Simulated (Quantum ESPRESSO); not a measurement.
# Angle-resolved view of bilayer P, part 7 of 11

Wanted: the bands by layer, the work function or ionisation potential, and valence spectra of bilayer P.

Quantum ESPRESSO 7.5; DFT, PBE, plane waves, ultrasoft GBRV pseudopotentials, scalar-relativistic.

So far. Step 2 (The crystal that the slab is cut from: self-consistent …): The run ends at a pressure of 2.06 GPa, with forces up to 0.11 eV/Å. Step 4 (Projected DOS and spectra): The DOS rests on a finite mesh, so a small value at the Fermi level is uncertain. At the Fermi level the DOS is 0.17 states/eV a cell, a small value.

## (8) Projected DOS and spectra (continued)

The intensity has structure finer than the step of the table below, so its rows give means over 0.5 eV, whole bins alone (the curve runs from -16.0 to 1.41 eV). Peaks (eV: height): P K-beta -3.69: 99.8, -1.79: 94.8; P K-beta, E along x -3.69: 111; P K-beta, E along y -10.09: 28.7, -5.49: 93.8, -3.79: 96.5; P K-beta, E along z -1.69: 155; P L2,3 -12.79: 100.0, -9.69: 98.4, -3.79: 36.6, -1.69: 46.2.

Shapes are the site's partial DOS without matrix elements, which overweights lines from ligand s bands. Table of intensity by emission energy less the core level's binding energy, zero at the valence-band maximum; means over each step; values in % of the unpolarised maximum:

| emission energy less the core level's binding energy (eV) | P K-beta | P K-beta, E along x | P K-beta, E along y | P K-beta, E along z | P L2,3 |
| --- | --- | --- | --- | --- | --- |
| -15.5 | 5.45 | 5.66 | 5.04 | 5.65 | 38.6 |
| -15.0 | 7.90 | 8.47 | 7.72 | 7.50 | 55.9 |
| -14.5 | 9.95 | 11.0 | 10.4 | 8.44 | 62.7 |
| -14.0 | 11.8 | 13.1 | 13.1 | 9.22 | 71.0 |
| -13.5 | 13.4 | 14.8 | 15.1 | 10.1 | 81.3 |
| -13.0 | 14.6 | 15.1 | 17.6 | 11.1 | 93.5 |
| -12.5 | 14.4 | 13.1 | 19.1 | 11.1 | 92.4 |
| -12.0 | 12.2 | 10.2 | 16.9 | 9.35 | 61.7 |
| -11.5 | 11.0 | 8.77 | 15.9 | 8.28 | 41.9 |
| -11.0 | 12.1 | 9.73 | 17.8 | 8.90 | 37.7 |
| -10.5 | 16.7 | 14.0 | 23.7 | 12.3 | 53.8 |
| -10.0 | 22.8 | 21.7 | 27.9 | 18.8 | 89.1 |
| -9.5 | 24.2 | 26.6 | 23.2 | 22.9 | 89.4 |
| -9.0 | 21.8 | 24.3 | 20.3 | 20.9 | 62.9 |
| -8.5 | 20.2 | 21.5 | 20.0 | 19.0 | 48.7 |
| -8.0 | 19.7 | 21.6 | 17.6 | 19.8 | 38.1 |
| -7.5 | 20.7 | 21.9 | 18.8 | 21.4 | 22.3 |
| -7.0 | 30.9 | 31.0 | 30.7 | 31.1 | 28.4 |
| -6.5 | 49.6 | 49.4 | 57.6 | 41.9 | 22.5 |
| -6.0 | 69.4 | 69.1 | 83.2 | 56.0 | 17.2 |
| -5.5 | 83.5 | 82.7 | 92.5 | 75.2 | 27.5 |
| -5.0 | 81.2 | 81.7 | 85.1 | 76.9 | 33.4 |
| -4.5 | 78.7 | 81.4 | 79.3 | 75.4 | 30.6 |
| -4.0 | 91.8 | 97.9 | 90.0 | 87.7 | 31.6 |
| -3.5 | 95.9 | 108 | 90.6 | 89.3 | 25.9 |
| -3.0 | 86.5 | 92.9 | 74.3 | 92.3 | 22.3 |
| -2.5 | 85.0 | 87.9 | 64.7 | 102 | 25.7 |
| -2.0 | 92.9 | 91.2 | 49.1 | 138 | 39.2 |
| -1.5 | 83.0 | 83.1 | 29.3 | 137 | 36.0 |
| -1.0 | 52.8 | 55.5 | 16.3 | 86.6 | 18.0 |
| -0.5 | 26.5 | 27.9 | 7.94 | 43.7 | 5.65 |
| 0.0 | 12.9 | 12.2 | 4.73 | 21.7 | 2.09 |
| 0.5 | 6.81 | 6.68 | 3.36 | 10.4 | 0.842 |
| 1.0 | 4.44 | 4.49 | 2.58 | 6.24 | 0.665 |

Window up to 2.4 eV. Shell moments, by row:

| element | shell | occupied states an atom | centre of occupied part (eV) | rms width of occupied part (eV) | centre up to the window's top (eV) | rms width up to the window's top (eV) |
| --- | --- | --- | --- | --- | --- | --- |
| P | 3s | 1.636 | -9.943 | 4.044 | -8.951 | 5.045 |
| P | 3p | 3.283 | -5.048 | 3.363 | -3.609 | 4.074 |

Table of broadened DOS, unweighted empty DOS by E, zero at the valence-band maximum; read off at these points:

E (eV), broadened DOS, unweighted empty DOS (states/eV/cell) and a bar:
```
    -0.94       0.00 
    -0.84       0.00 
    -0.74       0.00 
    -0.64       0.00 
    -0.54       0.00 
    -0.44       0.00 
    -0.34       0.00 
    -0.24       0.01 
    -0.14       0.03 
    -0.04       0.07 
     0.06       0.15 #
     0.16       0.27 ##
     0.26       0.45 ###
     0.36       0.69 ####
     0.46       1.01 ######
     0.56       1.43 ########
     0.66       1.97 ###########
     0.76       2.58 ##############
     0.86       3.16 ##################
     0.96       3.61 ####################
     1.06       3.86 ######################
     1.16       3.99 ######################
     1.26       4.13 #######################
     1.36       4.35 ########################
     1.46       4.62 ##########################
     1.56       4.81 ###########################
     1.66       4.91 ############################
     1.76       5.04 ############################
     1.86       5.34 ##############################
```

The spectra weight each projected shell by its atomic cross section (Dirac–Hartree–Slater) and angular factor, for unpolarised light with the analyser at 90° from the beam. Broadening, on top of any smearing of the DOS itself: a Gaussian of 0.35 eV and a Lorentzian of 0.05 eV plus 0.05 times the binding energy (full widths). Each atom is damped by exp[−depth/(λ cos θ)], θ = 60° from the normal, λ from the universal curve. Curves are cut 10 eV under the photon energy, above any shell that the free atom's threshold puts out of reach, or at the lower edge of the window: 11.2 eV at 21.2 eV, 16 eV at 40.8 eV, 16 eV at 60 eV, 16 eV at 1486.7 eV and 16 eV at 9251.7 eV. Dipole terms alone, which is rough above 3 keV; no background, satellites or final-state effects.

Share of each shell in the spectrum's area (%), by photon energy:

| shell | 21.2 eV | 40.8 eV | 60 eV | 1486.7 eV | 9251.7 eV |
| --- | --- | --- | --- | --- | --- |
| P 3s | 5.5 | 48.4 | 37.1 | 73.0 | 94.4 |
| P 3p | 94.5 | 51.6 | 62.9 | 27.0 | 5.6 |

Cross sections used, in Mb an electron:

| shell | 21.2 eV | 40.8 eV | 60 eV | 1486.7 eV | 9251.7 eV |
| --- | --- | --- | --- | --- | --- |
| P 3s | 0.075 | 0.21 | 0.18 | 7.5e-4 | 7.2e-6 |
| P 3p | 0.40 | 0.15 | 0.17 | 1.6e-4 | 2.9e-7 |

## (9) Bands by layer

The bands are solved at chosen points on the fixed potential, and their plane-wave coefficients give each state's share by layer.

The input, bands.in:

```
&control
  calculation = 'bands'
  prefix = 'pes'
  outdir = './tmp'
  pseudo_dir = './pp'
  verbosity = 'high'
/
&system
  ibrav = 0
  nat = 8
  ntyp = 1
  ecutwfc = 40.0
  ecutrho = 200.0
  occupations = 'smearing'
  nbnd = 30
  smearing = 'fd'
  degauss = 0.00147
/
&electrons
  conv_thr = 8e-09
  mixing_beta = 0.3
  electron_maxstep = 120
  mixing_mode = 'local-TF'
  diago_full_acc = .true.
/
ATOMIC_SPECIES
P 30.9738 p_pbe_v1.5.uspp.F.UPF
CELL_PARAMETERS angstrom
 4.379300180 0.000000000 0.000000000
 0.000000000 3.316400230 0.000000000
 0.000000000 0.000000000 22.372767320
ATOMIC_POSITIONS crystal
P 0.419311840 0.500000000 0.664745790
P 0.080688160 0.000000000 0.664745790
P 0.920000810 0.000000000 0.569292680
P 0.579999190 0.500000000 0.569292680
P 0.420000810 0.000000000 0.430707320
P 0.079999190 0.500000000 0.430707320
P 0.919311840 0.500000000 0.335254210
P 0.580688160 0.000000000 0.335254210
K_POINTS crystal
48
 0.50000000 0.00000000 0.00000000 1
 0.45000000 0.00000000 0.00000000 1
 0.40000000 0.00000000 0.00000000 1
 0.35000000 0.00000000 0.00000000 1
 0.30000000 0.00000000 0.00000000 1
 0.25000000 0.00000000 0.00000000 1
 ! [... 40 more points ...]
 0.50000000 0.07142857 0.00000000 1
 0.50000000 0.03571429 0.00000000 1
```

Launch:

```
$ OMP_NUM_THREADS=1 mpirun -n 8 pw.x -nk 8 -in bands.in > bands.out
```

The program printed:

```text
[banner, memory and clock lines left out]
Program PWSCF v.7.5 starts

          URL

     Atomic positions and unit cell read from directory:
     ./tmp/pes.save/

     Message from routine setup:
     using ibrav=0 with symmetry is DISCOURAGED, use correct ibrav instead

     G-vector sticks info

     bravais-lattice index     =            0
     lattice parameter (alat)  =       8.2757  a.u.
     unit-cell volume          =    2192.7441 (a.u.)^3
     number of atoms/cell      =            8
     number of atomic types    =            1
     number of electrons       =        40.00
     number of Kohn-Sham states=           30
     kinetic-energy cutoff     =      40.0000  Ry
     charge density cutoff     =     200.0000  Ry
     Exchange-correlation=  SLA  PW   PBX  PBC
                           (   1   4   3   4   0   0   0)

     celldm(1)=   8.275678  celldm(2)=   0.000000  celldm(3)=   0.000000
     celldm(4)=   0.000000  celldm(5)=   0.000000  celldm(6)=   0.000000

     crystal axes: (cart. coord. in units of alat)
               a(1) = (   1.000000   0.000000   0.000000 )
               a(2) = (   0.000000   0.757290   0.000000 )
               a(3) = (   0.000000   0.000000   5.108754 )

     reciprocal axes: (cart. coord. in units 2 pi/alat)
               b(1) = (  1.000000  0.000000  0.000000 )
               b(2) = (  0.000000  1.320498  0.000000 )
               b(3) = (  0.000000  0.000000  0.195742 )

     PseudoPot. # 1 for P  read from file:
     ./pp/p_pbe_v1.5.uspp.F.UPF
     Pseudo is Ultrasoft + core correction, Zval =  5.0
     Generated by new atomic code, or converted to UPF format
     Using radial grid of  903 points,  6 beta functions with:
                l(1) =   0
                l(2) =   0
                l(3) =   1
                l(4) =   1
                l(5) =   2
                l(6) =   2
     Q(r) pseudized with  8 coefficients,  rinner =    1.300   1.300   1.300
                                                       1.300   1.300

     atomic species   valence    mass     pseudopotential
     P                 5.00    30.97380     P ( 1.00)

      8 Sym. Ops., with inversion, found ( 6 have fractional translation)

                                    s                        frac. trans.

      isym =  1     identity

 cryst.   s( 1) = (     1          0          0      )
                  (     0          1          0      )
                  (     0          0          1      )

 cart.    s( 1) = (  1.0000000  0.0000000  0.0000000 )
                  (  0.0000000  1.0000000  0.0000000 )
                  (  0.0000000  0.0000000  1.0000000 )

      isym =  2     180 deg rotation - cart. axis [0,0,1]

 cryst.   s( 2) = (    -1          0          0      )    f =(  0.5000000 )
                  (     0         -1          0      )       (  0.5000000 )
                  (     0          0          1      )       (  0.0000000 )

 cart.    s( 2) = ( -1.0000000  0.0000000  0.0000000 )    f =(  0.5000000 )
                  (  0.0000000 -1.0000000  0.0000000 )       (  0.3786450 )
                  (  0.0000000  0.0000000  1.0000000 )       (  0.0000000 )

      isym =  3     180 deg rotation - cart. axis [0,1,0]

 cryst.   s( 3) = (    -1          0          0      )    f =(  0.0000000 )
                  (     0          1          0      )       (  0.5000000 )
                  (     0          0         -1      )       ( -0.0000000 )

 cart.    s( 3) = ( -1.0000000  0.0000000  0.0000000 )    f =(  0.0000000 )
                  (  0.0000000  1.0000000  0.0000000 )       (  0.3786450 )
                  (  0.0000000  0.0000000 -1.0000000 )       ( -0.0000000 )

      isym =  4     180 deg rotation - cart. axis [1,0,0]

 cryst.   s( 4) = (     1          0          0      )    f =( -0.5000000 )
                  (     0         -1          0      )       (  0.0000000 )
                  (     0          0         -1      )       ( -0.0000000 )

 cart.    s( 4) = (  1.0000000  0.0000000  0.0000000 )    f =( -0.5000000 )
                  (  0.0000000 -1.0000000  0.0000000 )       (  0.0000000 )
                  (  0.0000000  0.0000000 -1.0000000 )       ( -0.0000000 )

      isym =  5     inversion

 cryst.   s( 5) = (    -1          0          0      )    f =(  0.0000000 )
                  (     0         -1          0      )       (  0.5000000 )
                  (     0          0         -1      )       ( -0.0000000 )

 cart.    s( 5) = ( -1.0000000  0.0000000  0.0000000 )    f =(  0.0000000 )
                  (  0.0000000 -1.0000000  0.0000000 )       (  0.3786450 )
                  (  0.0000000  0.0000000 -1.0000000 )       ( -0.0000000 )

      isym =  6     inv. 180 deg rotation - cart. axis [0,0,1]

 cryst.   s( 6) = (     1          0          0      )    f =( -0.5000000 )
                  (     0          1          0      )       (  0.0000000 )
                  (     0          0         -1      )       ( -0.0000000 )

 cart.    s( 6) = (  1.0000000  0.0000000  0.0000000 )    f =( -0.5000000 )
                  (  0.0000000  1.0000000  0.0000000 )       (  0.0000000 )
                  (  0.0000000  0.0000000 -1.0000000 )       ( -0.0000000 )

      isym =  7     inv. 180 deg rotation - cart. axis [0,1,0]

 cryst.   s( 7) = (     1          0          0      )
                  (     0         -1          0      )
                  (     0          0          1      )

 cart.    s( 7) = (  1.0000000  0.0000000  0.0000000 )
                  (  0.0000000 -1.0000000  0.0000000 )
                  (  0.0000000  0.0000000  1.0000000 )

      isym =  8     inv. 180 deg rotation - cart. axis [1,0,0]

 cryst.   s( 8) = (    -1          0          0      )    f =(  0.5000000 )
                  (     0          1          0      )       (  0.5000000 )
                  (     0          0          1      )       (  0.0000000 )

 cart.    s( 8) = ( -1.0000000  0.0000000  0.0000000 )    f =(  0.5000000 )
                  (  0.0000000  1.0000000  0.0000000 )       (  0.3786450 )
                  (  0.0000000  0.0000000  1.0000000 )       (  0.0000000 )

   Cartesian axes

     site n.     atom                  positions (alat units)
         1        P      tau(   1) = (   0.4193118   0.3786450   3.3960227  )
         2        P      tau(   2) = (   0.0806882   0.0000000   3.3960227  )
         3        P      tau(   3) = (   0.9200008   0.0000000   2.9083763  )
         4        P      tau(   4) = (   0.5799992   0.3786450   2.9083763  )
         5        P      tau(   5) = (   0.4200008   0.0000000   2.2003777  )
         6        P      tau(   6) = (   0.0799992   0.3786450   2.2003777  )
         7        P      tau(   7) = (   0.9193118   0.3786450   1.7127313  )
[...]
k(   11) = (   0.0000000   0.0000000   0.0000000), wk =   0.0416667
        k(   12) = (   0.0000000   0.0471607   0.0000000), wk =   0.0416667
        k(   13) = (   0.0000000   0.0943213   0.0000000), wk =   0.0416667
        k(   14) = (   0.0000000   0.1414819   0.0000000), wk =   0.0416667
        k(   15) = (   0.0000000   0.1886426   0.0000000), wk =   0.0416667
        k(   16) = (   0.0000000   0.2358032   0.0000000), wk =   0.0416667
[...]
cryst. coord.
[...]
k(   41) = (   0.5000000   0.2857143   0.0000000), wk =   0.0416667
        k(   42) = (   0.5000000   0.2500000   0.0000000), wk =   0.0416667
        k(   43) = (   0.5000000   0.2142857   0.0000000), wk =   0.0416667
        k(   44) = (   0.5000000   0.1785714   0.0000000), wk =   0.0416667
        k(   45) = (   0.5000000   0.1428571   0.0000000), wk =   0.0416667
        k(   46) = (   0.5000000   0.1071429   0.0000000), wk =   0.0416667
        k(   47) = (   0.5000000   0.0714286   0.0000000), wk =   0.0416667
        k(   48) = (   0.5000000   0.0357143   0.0000000), wk =   0.0416667

     Dense  grid:   104675 G-vectors     FFT dimensions: (  40,  30, 192)

     Smooth grid:    75031 G-vectors     FFT dimensions: (  36,  30, 180)

     Dynamical RAM for                 wfc:       4.29 MB

     Dynamical RAM for     wfc (w. buffer):       4.29 MB

     Dynamical RAM for           str. fact:       1.60 MB

     Dynamical RAM for           local pot:       0.00 MB

     Dynamical RAM for          nlocal pot:      20.58 MB

     Dynamical RAM for                qrad:       1.14 MB

     Dynamical RAM for          rho,v,vnew:      10.07 MB

     Dynamical RAM for           G-vectors:       6.56 MB

     Dynamical RAM for          h,s,v(r/c):       0.16 MB

     Dynamical RAM for          <psi|beta>:       0.07 MB

     Dynamical RAM for                 psi:       8.58 MB

     Dynamical RAM for                hpsi:       8.58 MB

     Dynamical RAM for                spsi:       8.58 MB

     Dynamical RAM for      wfcinit/wfcrot:       8.60 MB

     Dynamical RAM for           addusdens:      40.13 MB

     The potential is recalculated from file :
     ./tmp/pes.save/charge-density

     negative rho (up, down):  3.132E-04 0.000E+00
     Starting wfcs are   32 randomized atomic wfcs

     Band Structure Calculation
     Davidson diagonalization with overlap

     Computing kpt #:     1  of     6 on this pool

     Computing kpt #:     2  of     6 on this pool

     Computing kpt #:     3  of     6 on this pool
     c_bands:  1 eigenvalues not converged

     Computing kpt #:     4  of     6 on this pool

     Computing kpt #:     5  of     6 on this pool

     Computing kpt #:     6  of     6 on this pool

     ethr =  2.00E-11,  avg # of iterations = 99.7

     End of band structure calculation

          k = 0.5000 0.0000 0.0000 (  9352 PWs)   bands (ev):

   -13.2389 -13.2389 -13.1791 -13.1791  -8.1537  -8.1537  -7.7428  -7.7428
    -3.0239  -3.0239  -1.9556  -1.9556  -1.9284  -1.9284  -1.9195  -1.9195
    -0.3366  -0.3366  -0.1151  -0.1151   2.6777   2.6777   2.7075   2.7075
     3.8978   3.8978   4.0317   4.0317   4.1197   4.1197

          k = 0.4500 0.0000 0.0000 (  9342 PWs)   bands (ev):

   -13.4640 -13.3890 -13.0032 -12.9679  -8.3664  -7.9971  -7.8728  -7.4742
    -3.2947  -2.7326  -2.1849  -2.1107  -2.0683  -1.8007  -1.7931  -1.6516
    -0.7519  -0.5278   0.0542   0.2377   2.5800   2.6434   2.6524   2.7722
     3.7643   3.8389   3.9333   4.1107   4.2072   4.3239

          k = 0.4000 0.0000 0.0000 (  9360 PWs)   bands (ev):

   -13.6760 -13.5880 -12.7666 -12.7605  -8.5280  -8.1781  -7.5834  -7.1746
    -3.5367  -2.5191  -2.3456  -2.2620  -2.2065  -1.6667  -1.6526  -1.5017
    -1.0613  -0.9588   0.3602   0.4870   2.4649   2.5450   2.5655   2.7815
     3.6038   3.6804   3.8271   4.3385   4.3393   4.5068

          k = 0.3500 0.0000 0.0000 (  9356 PWs)   bands (ev):

   -13.8701 -13.7724 -12.5666 -12.5359  -8.6313  -8.3235  -7.2481  -6.8532
    -3.7448  -2.7206  -2.4047  -2.3388  -2.0957  -1.8135  -1.5541  -1.5160
    -1.3641  -0.9079   0.5167   0.5602   2.4114   2.4399   2.5035   2.7368
     3.3277   3.6510   3.7650   4.0557   4.6158   4.6698

          k = 0.3000 0.0000 0.0000 (  9369 PWs)   bands (ev):

   -14.0432 -13.9381 -12.3953 -12.3201  -8.6721  -8.4189  -6.8835  -6.5213
    -3.9130  -2.9573  -2.5351  -2.4609  -2.2618  -2.0632  -1.4856  -1.4585
    -1.3953  -0.6076   0.4205   0.4647   2.2964   2.5160   2.5518   2.6573
     3.0311   3.6745   3.7042   3.7516   4.9278   4.9281

          k = 0.2500 0.0000 0.0000 (  9389 PWs)   bands (ev):

   -14.1930 -14.0823 -12.2537 -12.1285  -8.6510  -8.4624  -6.4972  -6.1960
[...]
2.7554   3.3533   3.7447   3.7824   5.1948   5.2678

          k = 0.2000 0.0000 0.0000 (  9403 PWs)   bands (ev):

[...]
2.9399   3.0102   3.8476   3.8496   5.3354   5.4226

          k = 0.1500 0.0000 0.0000 (  9407 PWs)   bands (ev):

[...]
3.0374   3.1383   3.9321   3.9718   5.2265   5.2734

          k = 0.1000 0.0000 0.0000 (  9397 PWs)   bands (ev):

[...]
3.1542   3.2920   4.0162   4.0880   5.0983   5.1617

          k = 0.0500 0.0000 0.0000 (  9417 PWs)   bands (ev):

[...]
3.2236   3.3869   4.0784   4.1726   5.0136   5.0917

          k = 0.0000 0.0000 0.0000 (  9433 PWs)   bands (ev):

[...]
3.2464   3.4187   4.1014   4.2037   4.9845   5.0677

          k = 0.0000 0.0472 0.0000 (  9421 PWs)   bands (ev):

[...]
3.3770   3.5475   3.9975   4.1125   5.0044   5.0845

          k = 0.0000 0.0943 0.0000 (  9411 PWs)   bands (ev):

[...]
3.7255   3.7300   3.8657   3.8893   5.0587   5.1348

          k = 0.0000 0.1415 0.0000 (  9389 PWs)   bands (ev):

[...]
3.3606   3.5204   4.2115   4.3338   5.1393   5.2178

          k = 0.0000 0.1886 0.0000 (  9383 PWs)   bands (ev):

[...]
3.7879   3.9612   4.6582   4.7052   5.2186   5.3294

          k = 0.0000 0.2358 0.0000 (  9389 PWs)   bands (ev):

[...]
4.5386   4.6678   4.6738   4.7618   5.0040   5.3445

[...]
k = 0.5000 0.3773 0.0000 (  9344 PWs)   bands (ev):

[...]
4.3091   4.3091   4.5749   4.5749   6.0199   6.0199

          k = 0.5000 0.3301 0.0000 (  9330 PWs)   bands (ev):

[...]
4.2628   4.2628   4.7671   4.7671   6.0497   6.0497

          k = 0.5000 0.2830 0.0000 (  9322 PWs)   bands (ev):

[...]
4.1787   4.1787   4.8909   4.8909   5.8615   5.8615

          k = 0.5000 0.2358 0.0000 (  9340 PWs)   bands (ev):

[...]
4.0267   4.0267   4.9003   4.9003   5.4055   5.4055

          k = 0.5000 0.1886 0.0000 (  9348 PWs)   bands (ev):

[...]
3.7975   3.7975   4.6351   4.6351   4.9556   4.9556

          k = 0.5000 0.1415 0.0000 (  9364 PWs)   bands (ev):

[...]
-3.1153  -3.1153  -2.9696  -2.9696  -2.8574  -2.8574  -1.8506  -1.8506
    -0.0921  -0.0921  -0.0589  -0.0589   3.1347   3.1347   3.2834   3.2834
     3.6414   3.6414   4.2650   4.2650   4.6356   4.6356

          k = 0.5000 0.0943 0.0000 (  9368 PWs)   bands (ev):

   -13.1811 -13.1811 -13.1214 -13.1214  -8.1204  -8.1204  -7.7154  -7.7154
    -2.9972  -2.9972  -2.5208  -2.5208  -2.4823  -2.4823  -1.8761  -1.8761
    -0.1412  -0.1412  -0.0202  -0.0202   2.9283   2.9283   3.0008   3.0008
     3.7299   3.7299   4.0391   4.0391   4.4155   4.4155

          k = 0.5000 0.0472 0.0000 (  9354 PWs)   bands (ev):

   -13.2244 -13.2244 -13.1647 -13.1647  -8.1451  -8.1451  -7.7357  -7.7357
    -3.0156  -3.0156  -2.1259  -2.1259  -2.0987  -2.0987  -1.8956  -1.8956
    -0.2630  -0.2630  -0.0711  -0.0711   2.7515   2.7515   2.7792   2.7792
     3.8664   3.8664   3.9619   3.9619   4.2428   4.2428

     XML data file, pseudopotentials, collected wavefunctions

                                        0.00s GPU  (     682 calls)
```

Run time: 2.9 min. Hardware: 8 MPI ranks of Arm Neoverse N1, shared host.

A(k,E), total over k along the path and E. Zero: valence-band maximum.

Ten even steps from '0' (0.0 eV⁻¹) to '9' (11.0 eV⁻¹), each cell a mean:
```
344310151012241036310031033343
001223214003320030267633334630
644520020212413501300000000036
023233321221156214100000000000
000012211122244661000000000000
000000221001100000000000000000
000001011100000000000000000000
023111111220000000000000000000
400321000013000000000000002665
201131000111210013335433333001
021334431111233353332232130000
244211242101224310000001101100
933000002222236600000000132249
034510000121231161000001321040
201243320012200004200014202544
010123223121000001420031000300
001114545300125520034520003000
000000112454442256448610012000
000000111332000000232233350000
000002111120000000000024400000
000020000001000000000000000000
000200000001000000000000000000
```
Columns: k along the path (Å⁻¹) from 0 to 3.33; rows upwards: E (eV) from -7.57 to 2.75.

(Continued in part 8 of 11.)

[Logs are printed without paths, hosts, clocks, repeated set-up lines and the standing remarks that a program may print on its own settings, such as how far it seeks lower states.]

[Hosts, paths, dates, database ids (printed as entryN), source tags and the programs' standing remarks are cut or masked in the printed files.]

[Maps of the electrostatic potential energy from the unnamed code leave out the sawtooth potential of an applied field or a dipole correction, so their vacuum need not be flat; work functions include it.]
